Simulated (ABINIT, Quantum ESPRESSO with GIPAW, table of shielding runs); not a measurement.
# BaO in space group Fm-3m: GIPAW and the converse approach side by side, part 2 of 2

Aim: the absolute shielding of each site of BaO in space group Fm-3m by linear response (GIPAW) and by the converse method, at several levels.

ABINIT 10.8.3 and Quantum ESPRESSO with GIPAW.

So far, shielding along dipole (ppm): step 4 (converse method: dipole on Ba1; PBE, zora 0, 22 Ha, 4×4×4 …) 4379.

The database entry behind the starting cell differs from later determinations by our own check (about 0.7 % short), so it need not match the best structure at ambient conditions.

### 5. Converse method: dipole on Ba1; PBE, zora 0, 22 Ha, 3×3×3 (4 shifts)

Level of this step: DFT, PBE, plane-wave PAW (JTH 2.0), scalar-relativistic datasets, non-relativistic dipole terms (zora 0), shielding from the orbital moment that a nuclear dipole induces (ABINIT).

Against the first converse run the mesh is changed, to see how fast the orbital moment converges.

Input file run.abi:

```
ndtset 2
acell 3*1.0 Angstrom
rprim
  0.00000000 2.75000000 2.75000000
  2.75000000 0.00000000 2.75000000
  2.75000000 2.75000000 0.00000000
natom 2
ntypat 2
znucl 56 8
typat 1 2
xred
  0.00000000 0.00000000 0.00000000
  0.50000000 0.50000000 0.50000000
pseudos "Ba_PBE_JTH.xml, O_PBE_JTH.xml"
ecut 22
pawecutdg 44
pawovlp -1
kptopt 3
ngkpt 3 3 3
nshiftk 4
shiftk 0.5 0.5 0.5  0.5 0 0  0 0.5 0  0 0 0.5
nband 8
occopt 1
nsym 1
symmorphi 0
istwfk *1
chkprim 0
chksymbreak 0
chksymtnons 0
optforces 0
optstress 0
pawcpxocc 2
usexcnhat 0
paral_atom 0
paral_kgb 0
prtden 0
prteig 0
prtebands 0
prtgsr 0
natnd 1
iatnd 1
atndlist 1 0 0
tolvrs1 1d-11
nstep1 50
rfddk2 1
rfdir2 1 1 1
iscf2 -3
getwfk2 -1
orbmag2 2
tolwfr2 1d-18
nstep2 30
prtwf2 0
```

Launch:

```sh
> abinit run.abi > log
```

Numbers of over 12 decimals in the logs are rounded to 6 here.

Log:

```text
[... set-up and SCF cycles left out ...]

 Orbital magnetic moment computed with DFPT derivative wavefunctions

 Orbital magnetic moment, Cartesian directions :
 -4.43683951E-03  5.30760537E-10  1.44053948E-09

 Chern vector, Cartesian directions :
 -3.32010026E-06  2.25409697E-11 -2.77670687E-11

 Orbital magnetic moment, term-by-term breakdown :
     rho(1) CC :  -3.07448693E-03  3.23685688E-10  9.00742275E-10
    rho(1) VV1 :   1.48117890E-04 -7.71928804E-12  1.28289485E-11
    rho(1) VV2 :   2.15395308E-06 -3.69827140E-12  2.04203572E-12
     rho(0) NL :   7.10155247E-03  3.68748188E-10  7.45519066E-11
   <L_R> terms :  -2.52828932E-03 -1.50251198E-10  4.50375863E-10
 <A0.An> terms :   4.39073001E-05 -4.58166859E-15 -1.55091843E-15
    Lamb terms :  -6.12979487E-03  0.00000000E+00  0.00000000E+00
 Chern vector, term-by-term breakdown :
  Ch CC :  -1.31766606E-06  2.25282522E-11 -2.75119125E-11
 Ch vv1 :  -2.00243419E-06  1.27174299E-14 -2.55156283E-13
 Ch vv2 :   2.01170325E-21  4.70494903E-21 -2.40854256E-21
[...]
---- first-order wavefunction calculations are completed ----

 respfn : d/dk was computed, but no 2DTE, so no DDB output.

== END DATASET(S) ==
```

Along the dipole the shielding is 4436.8 ppm. The Chern vector, which should vanish, has length 3.3e-06. In mesh series on salts like this, lengths over 2.5e-7 went with errors from several ppm on light ions to many hundreds on heavy ones, so the run counts as not converged.

### 6. Converse method: dipole on Ba1; LDA, zora 0, 22 Ha, 3×3×3 (4 shifts)

Against the PBE run at zora 0 on the same mesh, the functional is changed.

Edit run.abi of step 5 so:

```diff
@@ -13,3 +13,3 @@
   0.50000000 0.50000000 0.50000000
-pseudos "Ba_PBE_JTH.xml, O_PBE_JTH.xml"
+pseudos "Ba_LDA_JTH.xml, O_LDA_JTH.xml"
 ecut 22
```

Launch:

```sh
> abinit run.abi > log
```

Log:

```text
[... set-up and SCF cycles left out ...]

 Orbital magnetic moment computed with DFPT derivative wavefunctions

 Orbital magnetic moment, Cartesian directions :
 -4.34855118E-03  4.13382591E-09 -1.64272913E-09

 Chern vector, Cartesian directions :
 -4.20651952E-06  7.77036399E-11 -1.06661132E-11

 Orbital magnetic moment, term-by-term breakdown :
     rho(1) CC :  -3.05092791E-03  3.78412288E-09 -2.20937258E-09
    rho(1) VV1 :   2.07255540E-04 -2.53120324E-11  1.99720045E-11
    rho(1) VV2 :   2.01812397E-06 -2.70804669E-13  7.91755369E-13
     rho(0) NL :   7.16331783E-03 -6.63944596E-11  2.57037916E-10
   <L_R> terms :  -2.58673069E-03  4.41680299E-10  2.88846295E-10
 <A0.An> terms :   4.28875049E-05  2.44217446E-17 -4.51716834E-15
    Lamb terms :  -6.12637159E-03  0.00000000E+00  0.00000000E+00
 Chern vector, term-by-term breakdown :
  Ch CC :  -1.72640264E-06  7.76520823E-11 -9.89879408E-12
 Ch vv1 :  -2.48011688E-06  5.15575570E-14 -7.67319080E-13
 Ch vv2 :   3.17637355E-22  5.81435659E-22  2.53868572E-22
[...]
---- first-order wavefunction calculations are completed ----

 respfn : d/dk was computed, but no 2DTE, so no DDB output.

== END DATASET(S) ==
```

Along the dipole the shielding is 4348.6 ppm. The Chern vector, which should vanish, has length 4.2e-06. In mesh series on salts like this, lengths over 2.5e-7 went with errors from several ppm on light ions to many hundreds on heavy ones, so the run counts as not converged.

### 7. Cost against result

The runs with the dipole on the other atom differ from those above in iatnd alone.

```csv
level,dipole on,shielding along it (ppm),Chern vector
"PBE, zora 0, 22 Ha, 4×4×4 (4 shifts)",Ba1,4378.9,8.1e-07
"PBE, zora 0, 22 Ha, 4×4×4 (4 shifts)",O2,-474.8,3.3e-07
"PBE, zora 0, 22 Ha, 3×3×3 (4 shifts)",Ba1,4436.8,3.3e-06
"PBE, zora 0, 22 Ha, 3×3×3 (4 shifts)",O2,-475.7,6.1e-07
"LDA, zora 0, 22 Ha, 3×3×3 (4 shifts)",Ba1,4348.6,4.2e-06
"LDA, zora 0, 22 Ha, 3×3×3 (4 shifts)",O2,-517.9,8.4e-07
```

Isotropic shieldings in ppm, all without the macroscopic shape term. Core time is summed over the runs of a row, on shared hosts.

```csv
method,functional,relativity,cutoff,mesh,core time,σ Ba1,σ O2
GIPAW,PBE,scalar,55 Ry,8×8×8,6.3 min,4422.8,-471.9
converse (too coarse for a site),PBE,zora 0,22 Ha,"4×4×4, 4 shifts",-,4378.9,-474.8
converse (too coarse for a site),PBE,zora 0,22 Ha,"3×3×3, 4 shifts",-,4436.8,-475.7
converse (too coarse for a site),LDA,zora 0,22 Ha,"3×3×3, 4 shifts",-,4348.6,-517.9
```

### 8. Results

```json
{"σ_iso of 137Ba (Ba1), GIPAW": "4422.8 ppm", "σ_iso of 137Ba (Ba1), converse, zora 0, not converged": "4378.9 ppm", "σ_iso of 17O (O2), GIPAW": "-471.9 ppm", "σ_iso of 17O (O2), converse, zora 0, not converged": "-474.8 ppm"}
```

In words: On the finest mesh the Chern vector is over 2.5e-7 for the dipole on Ba1 and O2, so the converse value there is not converged with mesh or cutoff. The converse values lie -43.9 ppm (Ba1) and -2.8 ppm (O2) from GIPAW's. GIPAW's own mesh and cutoff were not varied. From mesh 3×3×3, 4 shifts to 4×4×4, 4 shifts the converse values move by -57.9 ppm (Ba1) and +0.9 ppm (O2). LDA in place of PBE moves Ba1 by -88.3 ppm and O2 by -42.2 ppm. The mesh is too coarse for a site at least, so part of that may be mesh error. pw.x replaced augmentation functions and says that this moves results, a possible part of the difference between the programs. This build of gipaw.x prints that it isn't audited and that its numbers are no references by themselves. No run here holds spin-orbit coupling, which is large on these heavy atoms and reaches their neighbours. Atoms are fixed at the given structure, with no thermal motion. The shape term of a sphere, left out, would add about 5 ppm to every shielding, by GIPAW's valence susceptibility.

[Banner, clock, file and dataset-listing lines were taken out of the logs.]

[Logs are printed without paths, hosts, clocks, repeated set-up lines and the standing remarks that a program may print on its own settings, such as how far it seeks lower states.]

[Hosts, paths, dates, database ids (printed as entryN), source tags and the programs' standing remarks are cut or masked in the printed files.]

[This study's Quantum ESPRESSO runs used a patched development version (8.0dev).]
